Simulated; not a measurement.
# YPO4 (I4_1/amd): H_i (4-fold void), q = +1, part 2 of 2

Aim: the structure, spin and electronic states of H_i (4-fold void) in YPO4 (I4_1/amd) with charge +1. The model is a cell of 48 host atoms with 1 H put in.

Plane-wave PAW DFT, r2SCAN; relaxation and single points of a defect supercell at fixed charge in a uniform background.

So far. Step 2 (Geometry, r2SCAN): Among the atoms that came to bonding distance: O28–H49 0.99 Å (from 1.95).

### 3. Single point

Level of this step: plane-wave PAW DFT, r2SCAN; single point of a charged defect supercell on the structure relaxed with r2SCAN.

This run also reports how far each state near the gap is spread.

The input, qp1.point/input.yaml:

```yaml
crystal:
  checkpoint: "../qp1.relax_smeared.run"
  host: checkpoint
total_charge: 1
basis:
  ecutwfc: 500
  xc_grid: 2
hamiltonian:
  xc: r2scan
kpoints:
  mp_grid: { grid: [1, 1, 1] }
scf:
  occupations: { method: fermi_dirac, width: 0.01 }
  max_iter: 80
output:
  forces: true
  eigenvalues: true
  charged_corrections:
    epsilon: [3.21, 3.21, 3.63]
    static_epsilon: [8.66, 8.66, 9.87]
    defect_position: [0.839241, 0.285759, 0.910759]
  eigenstates: { localisation: true }
  populations: true
  band_densities: [{ bands: [v1, v1] }, { bands: [c1, c1] }]
  write_density: true
  write_potential: true
  volumetric_format: npy
checkpoint:
  read: "../qp1.relax_smeared.run"
  write: "../qp1.point.run"
  compress: false
  write_wavefunctions: false
  write_every: 100000
```

Started as:

```
dft run input.yaml --threads 4 --pin off --max-ram 7536MiB --backend cpu --events-out ev --progress --plain --runs-dir out
```

Numbers of over 12 decimals in the logs are rounded to 6 here.

The log of the run:

```text
[...]
crystal.checkpoint: the structure is that of <dir>, a `relax` run, at its step 13: its result, under r2scan at a charge of 1 e; 49 atoms read, 0 with a starting moment; crystal.structure_sha256 for this input is
[...]
Crystal: 49 atoms, lattice volume = 574.420 Å³
Basis set: ecut = 500 eV, 14653 PW (Γ), exchange–correlation on 144×144×144 points (8 copies of the dense FFT grid, shifted against one another)
Bands: 209, of which v1, the nominal top of the filled ones, is band 160 counted from 1 (159 counted from 0)
Symmetry: 1 space group operations
[...]
k-points: 1
[...]
SCF iter   1: F=—  HF=-55245.596533 eV  |F-HF|=—  |Δ(HF+E_count)|=         —  Δρ=1.89e-6  dr2=1.35e-8  dr2_τ=1.05e-9  ethr=1.34e-11  ⟨swp⟩=5.0  Hψ=524  notcnv=0
[...]
SCF iter   2: F=-55245.596533 eV  HF=-55245.596533 eV  |F-HF|=3.97e-9  |Δ(HF+E_count)|=   6.29e-9  Δρ=1.12e-6  dr2=5.47e-9  dr2_τ=3.86e-10  ethr=4.23e-12  ⟨swp⟩=8.0  Hψ=1094  notcnv=0
SCF 1 converged in 2 iterations: F = -55245.596533 eV  dr2 = 5.47e-9
[...]
SCF converged after 2 iterations
Free energy (F): -55245.596533 eV
[...]
Internal energy: -55245.596533 eV  (E = F + TS)
E sigma→0 (E₀):  -55245.596533 eV
Fermi energy:    9.686334 eV
[...]
--- Forces (eV/Å), atoms counted from 1 ---
  atom   1  Y     -0.00243402     0.00124543    -0.00014904
  atom   2  Y      0.00177276    -0.00008252    -0.00103588
  [... 5 atoms left out ...]
  atom   8  Y      0.00330707     0.00127064    -0.00086346
  [... 3 atoms left out ...]
  atom  12  P      0.00027617     0.00601367    -0.00041596
  [... 2 atoms left out ...]
  atom  15  P      0.00493443     0.00081717    -0.00070858
  [... 1 atom left out ...]
  atom  17  O     -0.00360304     0.00103866    -0.00001687
  [... 10 atoms left out ...]
  atom  28  O     -0.00016736    -0.00669422     0.00974255
  [... 2 atoms left out ...]
  atom  31  O     -0.00338196     0.00268217     0.00252429
  [... 3 atoms left out ...]
  atom  35  O     -0.00353882    -0.00035112    -0.00007599
  [... 4 atoms left out ...]
  atom  40  O     -0.00040307     0.00055032     0.00009899
  [... 8 atoms left out ...]
  atom  49  H     -0.00177642     0.00348676    -0.00698499
  max |Σ_I F_I| component: 7.29e-4 eV/Å
[...]
F Makov-Payne    = n/a  (the rows are of the electrons' constant alone; dft place-levels tells what screens the charge)
[...]
--- Band table (eV) ---
[...]
--- Löwdin populations: 49 sites ---
  site symbol       q [e]
     0      Y      9.6583
     1      Y      9.6492
  [... 5 atoms left out ...]
     7      Y      9.6638
  [... 3 atoms left out ...]
    11      P      2.7550
  [... 2 atoms left out ...]
    14      P      2.7721
  [... 1 atom left out ...]
    16      O      6.7840
  [... 10 atoms left out ...]
    27      O      6.6653
  [... 2 atoms left out ...]
    30      O      6.7807
  [... 3 atoms left out ...]
    34      O      6.7903
  [... 4 atoms left out ...]
    39      O      6.7842
  [... 8 atoms left out ...]
    48      H      0.5894
  spilling = 0.010925 (of n_electrons = 320.000000)
--- Band densities, each state counted as filled ---
  window                                       electrons  max residual (eV)  cut levels
  bands: [v1, v1]                               2.000000             2.0e-9           0
  bands: [c1, c1]                               2.000000             2.4e-5           0
```

Elapsed: 3.4 s, on 4 threads of Intel Xeon Platinum 8488C (Sapphire Rapids), shared host; peak memory 1 GiB.

States next to the filling edge at the first k-point, on the run's own zero (eigenstates.tsv). The participation number counts the atoms that a state is spread over, of 49; bands count from 0.

```tsv
spin	band	energy (eV)	occupation	participation	largest share on	share
both	154	5.913	2.00	18.2	O41	0.09
both	155	5.923	2.00	19.6	O25	0.08
both	156	5.960	2.00	13.7	O33	0.14
both	157	5.986	2.00	10.5	O36	0.12
both	158	6.083	2.00	10.0	O27	0.12
both	159	6.358	2.00	28.4	O48	0.05
both	160	13.015	0.00	13.9	Y7	0.22
both	161	13.062	0.00	13.9	Y1	0.20
both	162	13.139	0.00	18.8	Y1	0.16
both	163	13.157	0.00	10.3	Y4	0.26
both	164	13.217	0.00	10.5	Y3	0.22
```

Under r2SCAN at the zone centre alone, the highest filled state is spread over 28 of 49 atoms, and the lowest empty one, 6.66 eV above it, is spread over 14 of 49 atoms.

Valence electrons by atom (Löwdin), nearest atoms first, with the excess over far atoms of the same element, which can also hold differences between inequivalent host sites (the log counts sites from 0):

```tsv
atom	distance from the centre (Å)	electrons	excess
H49	0.85	0.589	-
O28	1.63	6.665	-0.104
O35	1.79	6.790	0.021
O17	1.95	6.784	0.014
O40	1.97	6.784	0.015
Y8	2.36	9.664	0.012
Y1	2.43	9.658	0.006
O31	2.82	6.781	0.011
```

Smooth density of the highest filled band in the ac plane at fractional y = 0.286, through the centre, with atoms of Y and P and O and H within 0.45 Å of it.

Values in units of 1e-2 Å⁻³, 13 rows by 16 columns, each cell a mean:
```
0.0 0.0 0.0 0.0 0.0 0.1 0.1 0.0 0.0 0.0 0.0 0.0 0.0 0.0 0.0 0.0
0.3 0.1 0.0 0.0 0.2 0.1 0.0 0.0 0.1 0.1 0.0 0.1 0.0 0.0 0.1 0.2
3.2 2.7 0.2 0.0 0.2 0.2 0.0 0.0 0.6 2.1 0.5 0.0 0.0 0.0 0.1 0.4
1.3 3.3 0.3 0.0 0.0 0.0 0.0 0.0 0.1 3.2 3.7 0.2 0.0 0.0 0.0 0.0
0.0 0.3 0.4 0.0 0.2 0.4 0.2 0.2 0.0 0.8 4.4 1.3 0.1 0.0 0.0 0.0
0.0 0.0 0.0 0.0 0.2 1.9 4.2 0.5 0.1 0.0 0.2 0.3 0.1 0.0 0.0 0.0
0.0 0.0 0.1 0.0 0.0 0.3 1.3 0.6 0.0 0.0 0.0 0.0 0.0 0.1 0.4 0.4
0.3 0.0 0.1 0.1 0.0 0.0 0.0 0.1 0.0 0.0 0.0 0.1 0.1 0.1 0.4 0.8
0.2 0.1 0.0 0.0 0.0 0.0 0.0 0.1 0.0 0.0 0.0 0.2 0.3 0.1 0.0 0.1
0.0 0.0 0.0 0.0 0.0 0.0 0.0 0.2 0.1 0.0 0.0 0.0 0.1 0.1 0.0 0.0
0.1 0.0 0.0 0.0 0.0 0.0 0.0 0.5 2.4 0.6 0.0 0.0 0.0 0.0 0.0 0.0
0.2 0.3 0.1 0.0 0.0 0.0 0.0 0.1 0.9 0.8 0.1 0.0 0.0 0.0 0.0 0.0
0.0 0.1 0.1 0.0 0.0 0.0 0.0 0.0 0.0 0.1 0.0 0.0 0.0 0.1 0.0 0.0
```
Columns run along a (9.2 Å), rows up along c (9.8 Å). Atoms in or near the plane, at fractional coordinates: Y at (0.25, 0.25), P at (0.25, 0.75), O at (0.08, 0.74), O at (0.86, 0.08), O at (0.50, 0.17), O at (0.42, 0.59), O at (0.62, 0.71), H at (0.81, 0.00).

Smooth density of the lowest empty band in the ac plane at fractional y = 0.286, through the centre, with atoms of Y and P and O and H within 0.45 Å of it.

Ten steps, logarithmic in the rise over the least value, from '0' (0.00 × 1e-2 Å⁻³) to '9' (4.68 × 1e-2 Å⁻³), each cell a mean:
```
12221111110013344446898410
12221111110001233334677642
22222112111000123223456643
11122333332100012222345542
11012346554201320111234431
35411136765421574000012320
15521233676531476000122110
01210244355542133000144300
00000035543432100000013200
22111003676231000000000123
43322211367311000000111244
44433333223221000000111234
44443334456654100000011123
34444334567887510100011112
34444334567999851110022222
23343212356899973010133322
12231133134678874100255431
00110267511334443101467741
33111147630011321001479972
45402333320010343210258985
34302344311222122101455787
52001344432334321122378656
43211223322334443356648953
23321122211134444457995651
```
Columns run along a (9.2 Å), rows up along c (9.8 Å). Atoms in or near the plane, at fractional coordinates: Y at (0.25, 0.25), P at (0.25, 0.75), O at (0.08, 0.74), O at (0.86, 0.08), O at (0.50, 0.17), O at (0.42, 0.59), O at (0.62, 0.71), H at (0.81, 0.00).

Valence density in the ac plane at fractional y = 0.286, through the centre, with atoms of Y and P and O and H within 0.45 Å of it. It is the smooth field of the valence electrons, not physical close to the nuclei.

Ten steps, logarithmic in the rise over the least value, from '_' (0.0 e/Å³) to '@' (6.7 e/Å³), each cell a mean:
```
..__________________..::....__________..::==++++==--
..____......__________........______........::::::..
........::::::..________..................____......
----------====--::______..------::..........__..::--
******++====++++--::____::==++**++--::::::::....::==
##@@%%##++====++==--....::==##%%%%**--::------::::==
**%%@@%%**++--====--::....==##@@@@%%++----++**++==--
==**%%##**++====++++==::..::++##@@@@**==--++**##**==
----==++==----==**##**++--..::==**##**==::==**####++
--....::::::::--++##%%%%++::....::----::::::==++**++
::..__________..--**%%%%##==::____..........::--====
::....__________..==**##**==::..____________..------
--::......________..--====--::......________..::====
--::::......__________..::::....::--::..______..--==
--::::::::::..__________......::--==++==::..____..::
..::::--++++==::..__........::::--==**++==::..____..
....::==**####++--::::------::::::--++**++--::......
--::::==##%%%%%%**----++****==::::::--======--::::--
++++==--**%%%%%%##++==**%%%%##==::..::----==------==
**##**==--**##%%##++--==##%%%%**--..::--==========++
++####++----==++++==::::==**##**==::::==**##**++====
--++++++--....::--::::..::--====--..::==**%%%%##++--
::::----::..____..............::......--**%%@@%%**--
..........________..::::..____________::++######**==
```
Columns run along a (9.2 Å), rows up along c (9.8 Å). Atoms in or near the plane, at fractional coordinates: Y at (0.25, 0.25), P at (0.25, 0.75), O at (0.08, 0.74), O at (0.86, 0.08), O at (0.50, 0.17), O at (0.42, 0.59), O at (0.62, 0.71), H at (0.81, 0.00).

From the caveats of place-levels on the r2SCAN run of this state at the zone centre alone, each cut to its opening words:

- charge +1: it parts from the run at its places by a charge that spreads by about 2.4 Å along one vector (1.3 Å or more is wide), by its potential at epsilon [3.21, 3.21, [...]
- charge +1: its only k-point is the zone centre, where a defect's energies can be off by tenths of an eV or more
- charge +1: its alignment with the host at atomic sites is doubtful: the mean over the far sites moves by -0.1279 eV from their farther parts to their nearer, more than [...]
- charge +1: its displacements don't fall off away from the defect: farther atoms stand 0.04 Å off the host's places

### 4. Summary of results

```yaml
charge: +1
total_moment: none, the run has no spin polarisation
energy_gained_in_the_first_finished_relaxation_of_this_state_as_set_up: 5.10 eV, from the start as set up
largest_displacement_from_the_places_given_at_the_start: 0.85 Å
neighbours_of_h49: O 0.99, O 1.93, P 2.13, O 2.36, O 2.37, O 2.52 Å
highest_filled_state_at_the_first_k_point: spread over 28 of 49 atoms
lowest_empty_state_at_the_first_k_point: 6.66 eV above it, spread over 14 of 49 atoms
```

What this shows: At charge +1 the cell relaxes by 5.10 eV from its start (a figure that depends in part on that start) in its first finished relaxation; after the last one (r2SCAN) atoms stand up to 0.85 Å from the places given at the start; at the first k-point the highest filled state is spread over 28 of 49 atoms and the lowest empty one lies 6.66 eV above it. place-levels (r2SCAN) holds charge +1 at 0 μB. The energy fell by 5.103 eV from the randomly displaced start; against the sites as typed, H49 ends farthest off, by 0.85 Å, once the mean shift is taken out. H49 ends 0.85 Å from where it was put, so the defect's name tells the start alone. Against a neutral run at the same places, place-levels reads the difference in charge as wide (2.38 Å where it is widest against the cell, wide from 1.31 Å); the carrier so read can be that of either run. What this leaves open: sampling at the zone centre alone can move energies of charged and open-shell states by tenths of an eV or more in cells of this size; r2SCAN makes the gap too small and tends to spread out bound carriers.

[Logs are printed without paths, hosts, clocks, repeated set-up lines and the standing remarks that a program may print on its own settings, such as how far it seeks lower states.]

[Hosts, paths, dates, database ids (printed as entryN), source tags and the programs' standing remarks are cut or masked in the printed files.]

[A defect's name tells the site on which it was built; relaxed atoms can leave that site.]

[For some hosts the program warned that the k-mesh of the response run may be too coarse for force constants and the static dielectric constant; such warnings are not shown here.]
